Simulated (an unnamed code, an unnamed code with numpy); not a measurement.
# BP: photoexcited carriers and the lattice, part 2 of 2

What does a dense electron–hole plasma do to the lattice of BP? The cell was relaxed beforehand at this level; its volume lies 2.8 % under that of the starting entry.

unnamed code; DFT LDA, scalar-relativistic, plane waves, PAW.

So far. Step 3 (Self-consistent run, excited electrons 0 e/cell): At this level the gap is 0.79 eV on the k-mesh of the self-consistent run, which can miss the band edges. The relaxed cell has a = 3.158, c = 5.241 Å (conventional setting).

### 5. Self-consistent run, excited carriers

input.yaml reads:

```yaml
crystal:
  lattice:
    - [3.1582631241, 0.0, 0.0]
    - [-1.579131562, 2.7351360973, 0.0]
    - [0.0, 0.0, 5.2412265998]
  atoms:
    - { symbol: B, position: [0.6666666667, 0.3333333333, 0.5004740495] }
    - { symbol: B, position: [0.3333333333, 0.6666666667, 0.0004740495] }
    - { symbol: P, position: [0.6666666667, 0.3333333333, 0.8745259505] }
    - { symbol: P, position: [0.3333333333, 0.6666666667, 0.3745259505] }
kpoints:
  mp_grid: { grid: [12, 12, 6] }
hamiltonian:
  xc: lda
scf:
  occupations: { method: fermi_dirac, width: 0.026, conduction_electrons: 0.04 }
  n_extra_bands: 10
output:
  forces: true
  stress: true
  eigenvalues: true
  populations: true
```

Started as:

```console
dft run input.yaml --threads 4 --pin off --max-ram 8192MiB --backend cpu --events-out ev --progress --plain --runs-dir out
```

Numbers of over 12 decimals in the logs are rounded to 6 here.

What it wrote:

```text
[...]
Crystal: 4 atoms, lattice volume = 45.275 Å³
Basis set: ecut = 420 eV, 881 PW (Γ)
Bands: 19, of which v1, the nominal top of the filled ones, is band 8 counted from 1 (7 counted from 0)
Symmetry: 12 space group operations
[...]
k-points: 76 of 864 (time reversal used)
[...]
k-point 2: bands = [... 4 lower, 8.0206, 8.0206, 9.0277, 9.0277, 13.2746, 13.2746, 13.3662, 13.6602, ... 7 higher]
  k-point 75: bands = [... 4 lower, 3.0937, 3.0937, 6.8784, 6.8784, 12.9702, 12.9702, 14.5432, 14.5432, ... 7 higher]
--- Löwdin populations: 4 sites ---
  site symbol       q [e]
     0      B      3.7129
     1      B      3.7129
     2      P      4.2197
     3      P      4.2197
  spilling = 0.008425 (of n_electrons = 16.000000)
[key lines of the parts left out:]
SCF converged after 7 iterations
Free energy (F): -1753.183853 eV
Fermi energy:    10.147995 (holes 9.338716, electrons 10.957273) eV
P = ⅓ Tr σ = -0.4117 GPa (-4.117 kbar)
```

Wall time 1.5 s (4 threads of Intel Xeon Platinum 8488C (Sapphire Rapids), shared host); peak memory 0.42 GiB; 5.3 s of CPU time.

Forces of up to 0.14 eV/Å remain, so this geometry is not at rest at this level.

### 6. Phonons, excited electrons 0.04 e/cell

Changes to input.yaml since step 5:

```diff
@@ -18,5 +18,5 @@
 output:
-  forces: true
-  stress: true
   eigenvalues: true
-  populations: true
+phonons:
+  method: fd
+  supercell: [1, 1, 1]
```

What it wrote:

```text
[...]
Crystal: 4 atoms, lattice volume = 45.275 Å³
Basis set: ecut = 420 eV, 881 PW (Γ)
Bands: 19, of which v1, the nominal top of the filled ones, is band 8 counted from 1 (7 counted from 0)
Symmetry: 12 space group operations
k-points: 76 of 864 (time reversal used)
[...]
k-point 2: bands = [... 4 lower, 8.0206, 8.0206, 9.0277, 9.0277, 13.2746, 13.2746, 13.3662, 13.6602, ... 7 higher]
  k-point 75: bands = [... 4 lower, 3.0937, 3.0937, 6.8784, 6.8784, 12.9702, 12.9702, 14.5432, 14.5432, ... 7 higher]
[...]
ASR residual: 1.047e-3 → 0.000e0 eV/Å²; symmetrization residual: 8.594e-4 eV/Å²
  largest component of a force at the reference: 1.4e-1 eV/Å
  ASR residual per site (eV/Å²): 1.05e-3 1.05e-3 5.90e-4 5.90e-4
[...]
[key lines of the parts left out:]
SCF converged after 8 iterations
Free energy (F): -1753.183853 eV
Fermi energy:    10.148000 (holes 9.338723, electrons 10.957277) eV
```

Wall time 9.3 s (4 threads); peak memory 0.54 GiB; 34 s of CPU time.

### 7. Self-consistent run, excited carriers

input.yaml, the sections that differ from step 6:

```yaml
scf:
  occupations: { method: fermi_dirac, width: 0.026, conduction_electrons: 0.16 }
  n_extra_bands: 10
output:
  forces: true
  stress: true
  eigenvalues: true
  populations: true
# crystal, kpoints, hamiltonian: as in step 6
# phonons: removed
```

What it wrote:

```text
[...]
Crystal: 4 atoms, lattice volume = 45.275 Å³
Basis set: ecut = 420 eV, 881 PW (Γ)
Bands: 19, of which v1, the nominal top of the filled ones, is band 8 counted from 1 (7 counted from 0)
Symmetry: 12 space group operations
[...]
k-points: 76 of 864 (time reversal used)
[...]
k-point 2: bands = [... 4 lower, 7.9825, 7.9825, 8.9870, 8.9870, 13.2546, 13.2546, 13.3400, 13.6348, ... 7 higher]
  k-point 75: bands = [... 4 lower, 3.0741, 3.0741, 6.8460, 6.8460, 12.9487, 12.9487, 14.5295, 14.5295, ... 7 higher]
--- Löwdin populations: 4 sites ---
  site symbol       q [e]
     0      B      3.7113
     1      B      3.7113
     2      P      4.2111
     3      P      4.2111
  spilling = 0.009703 (of n_electrons = 16.000000)
[key lines of the parts left out:]
SCF converged after 7 iterations
Free energy (F): -1752.932984 eV
Fermi energy:    10.093686 (holes 8.855250, electrons 11.332122) eV
P = ⅓ Tr σ = -0.7182 GPa (-7.182 kbar)
```

Wall time 1.5 s (4 threads); peak memory 0.42 GiB.

### 8. Phonons, excited electrons 0.16 e/cell

Changes to input.yaml since step 7:

```diff
@@ -18,5 +18,5 @@
 output:
-  forces: true
-  stress: true
   eigenvalues: true
-  populations: true
+phonons:
+  method: fd
+  supercell: [1, 1, 1]
```

What it wrote:

```text
[...]
Crystal: 4 atoms, lattice volume = 45.275 Å³
Basis set: ecut = 420 eV, 881 PW (Γ)
Bands: 19, of which v1, the nominal top of the filled ones, is band 8 counted from 1 (7 counted from 0)
Symmetry: 12 space group operations
k-points: 76 of 864 (time reversal used)
[...]
k-point 2: bands = [... 4 lower, 7.9825, 7.9825, 8.9870, 8.9870, 13.2546, 13.2546, 13.3400, 13.6348, ... 7 higher]
  k-point 75: bands = [... 4 lower, 3.0741, 3.0741, 6.8460, 6.8460, 12.9487, 12.9487, 14.5295, 14.5295, ... 7 higher]
[...]
ASR residual: 1.069e-3 → 0.000e0 eV/Å²; symmetrization residual: 5.481e-4 eV/Å²
  largest component of a force at the reference: 2.6e-1 eV/Å
  ASR residual per site (eV/Å²): 1.07e-3 1.07e-3 9.41e-4 9.41e-4
[...]
[key lines of the parts left out:]
SCF converged after 8 iterations
Free energy (F): -1752.932984 eV
Fermi energy:    10.093690 (holes 8.855256, electrons 11.332125) eV
```

It took 9.5 s on 4 threads; peak memory 0.58 GiB.

### 9. Self-consistent run, excited carriers

input.yaml, the sections that differ from step 8:

```yaml
scf:
  occupations: { method: fermi_dirac, width: 0.026, conduction_electrons: 0.4 }
  n_extra_bands: 10
output:
  forces: true
  stress: true
  eigenvalues: true
  populations: true
# crystal, kpoints, hamiltonian: as in step 8
# phonons: removed
```

What it wrote:

```text
[...]
Crystal: 4 atoms, lattice volume = 45.275 Å³
Basis set: ecut = 420 eV, 881 PW (Γ)
Bands: 19, of which v1, the nominal top of the filled ones, is band 8 counted from 1 (7 counted from 0)
Symmetry: 12 space group operations
[...]
k-points: 76 of 864 (time reversal used)
[...]
k-point 2: bands = [... 4 lower, 7.9111, 7.9111, 8.9103, 8.9103, 13.2174, 13.2174, 13.2850, 13.5815, ... 7 higher]
  k-point 75: bands = [... 4 lower, 3.0368, 3.0368, 6.7854, 6.7854, 12.9111, 12.9111, 14.5071, 14.5071, ... 7 higher]
--- Löwdin populations: 4 sites ---
  site symbol       q [e]
     0      B      3.7071
     1      B      3.7071
     2      P      4.1939
     3      P      4.1939
  spilling = 0.012385 (of n_electrons = 16.000000)
[key lines of the parts left out:]
SCF converged after 7 iterations
Free energy (F): -1752.212167 eV
Fermi energy:    9.965117 (holes 8.231649, electrons 11.698585) eV
P = ⅓ Tr σ = -0.9191 GPa (-9.191 kbar)
```

Wall time 1.4 s (4 threads); peak memory 0.41 GiB.

### 10. Phonons, excited electrons 0.4 e/cell

Changes to input.yaml since step 9:

```diff
@@ -18,5 +18,5 @@
 output:
-  forces: true
-  stress: true
   eigenvalues: true
-  populations: true
+phonons:
+  method: fd
+  supercell: [1, 1, 1]
```

What it wrote:

```text
[...]
Crystal: 4 atoms, lattice volume = 45.275 Å³
Basis set: ecut = 420 eV, 881 PW (Γ)
Bands: 19, of which v1, the nominal top of the filled ones, is band 8 counted from 1 (7 counted from 0)
Symmetry: 12 space group operations
k-points: 76 of 864 (time reversal used)
[...]
k-point 2: bands = [... 4 lower, 7.9111, 7.9111, 8.9103, 8.9103, 13.2174, 13.2174, 13.2850, 13.5815, ... 7 higher]
  k-point 75: bands = [... 4 lower, 3.0368, 3.0368, 6.7854, 6.7854, 12.9111, 12.9111, 14.5071, 14.5071, ... 7 higher]
[...]
ASR residual: 1.215e-3 → 0.000e0 eV/Å²; symmetrization residual: 9.479e-4 eV/Å²
  largest component of a force at the reference: 5.5e-1 eV/Å
  ASR residual per site (eV/Å²): 1.22e-3 1.22e-3 9.84e-4 9.84e-4
[...]
[key lines of the parts left out:]
SCF converged after 9 iterations
Free energy (F): -1752.212167 eV
Fermi energy:    9.965121 (holes 8.231653, electrons 11.698589) eV
```

It took 9.6 s on 4 threads; peak memory 0.58 GiB; 36 s of CPU time.

### 11. The series

This step: DFT LDA, scalar-relativistic, plane waves, PAW (unnamed code with numpy post-processing).

At the cell of the ground state; adiabatic phonons, no LO-TO term. Series, by row:

| x electrons a cell held in the conduction bands (e/cell) | carriers (cm^-3) | pressure change (GPa) | gap between the band sets (eV) | Fermi level - valence top (eV) | largest force component (eV/Å) | highest Γ mode (cm⁻¹) | lowest optical Γ mode (cm⁻¹) | lowest mode off Γ (cm⁻¹) |
| --- | --- | --- | --- | --- | --- | --- | --- | --- |
| 0 | 0 | 0 | 0.7851 | - | 3.00e-4 | 817.4 | 213.5 | - |
| 0.04 | 8.83e20 | -0.41 | 0.8096 | - | 0.1414 | 791.5 | 215.7 | - |
| 0.16 | 3.53e21 | -0.717 | 0.8491 | - | 0.2582 | 739.9 | 224.6 | - |
| 0.4 | 8.83e21 | -0.918 | 0.929 | - | 0.5461 | 696.9 | 220.5 | - |

Frequency against x electrons a cell held in the conduction bands:

| x electrons a cell held in the conduction bands (e/cell) | highest Γ mode (cm⁻¹) | lowest optical Γ mode (cm⁻¹) |
| --- | --- | --- |
| 0.000 | 817 | 214 |
| 0.040 | 792 | 216 |
| 0.160 | 740 | 225 |
| 0.400 | 697 | 220 |

### 12. What came out

| Quantity | Value |
| --- | --- |
| x electrons a cell held in the conduction bands (e/cell), first and last | 0 and 0.4 |
| carriers (cm^-3), first and last | 0 and 8.83e21 |
| pressure change (GPa), first and last | 0 and -0.918 |
| gap between the band sets (eV), first and last | 0.7851 and 0.929 |
| largest force component (eV/Å), first and last | 3.00e-4 and 0.5461 |
| highest Γ mode (cm⁻¹), first and last | 817.4 and 696.9 |
| lowest optical Γ mode (cm⁻¹), first and last | 213.5 and 220.5 |

**Reading.** With 0.4 excited electrons a cell the highest zone-centre frequency falls by 14.7 %. The highest zone-centre frequency goes from 817 to 697 cm⁻¹ at the last point. At the last point the carriers lower the mean pressure on the clamped cell by 0.9 GPa. Frequencies are ranked by size, not followed by pattern, so where modes cross a single mode can soften far more than these figures show. In the members of the series only the zone centre was solved for the phonons. The ions stay at their ground-state places. The gap column is the Kohn–Sham value and leaves out the change in screened exchange among the carriers. Electrons and holes keep separate Fermi levels, as after a light pulse and before recombination.

[Launcher and loader lines and one remark on files are left out of these logs.]

[Logs are printed without paths, hosts, clocks, repeated set-up lines and the standing remarks that a program may print on its own settings, such as how far it seeks lower states.]

[Hosts, paths, dates, database ids (printed as entryN), source tags and the programs' standing remarks are cut or masked in the printed files.]
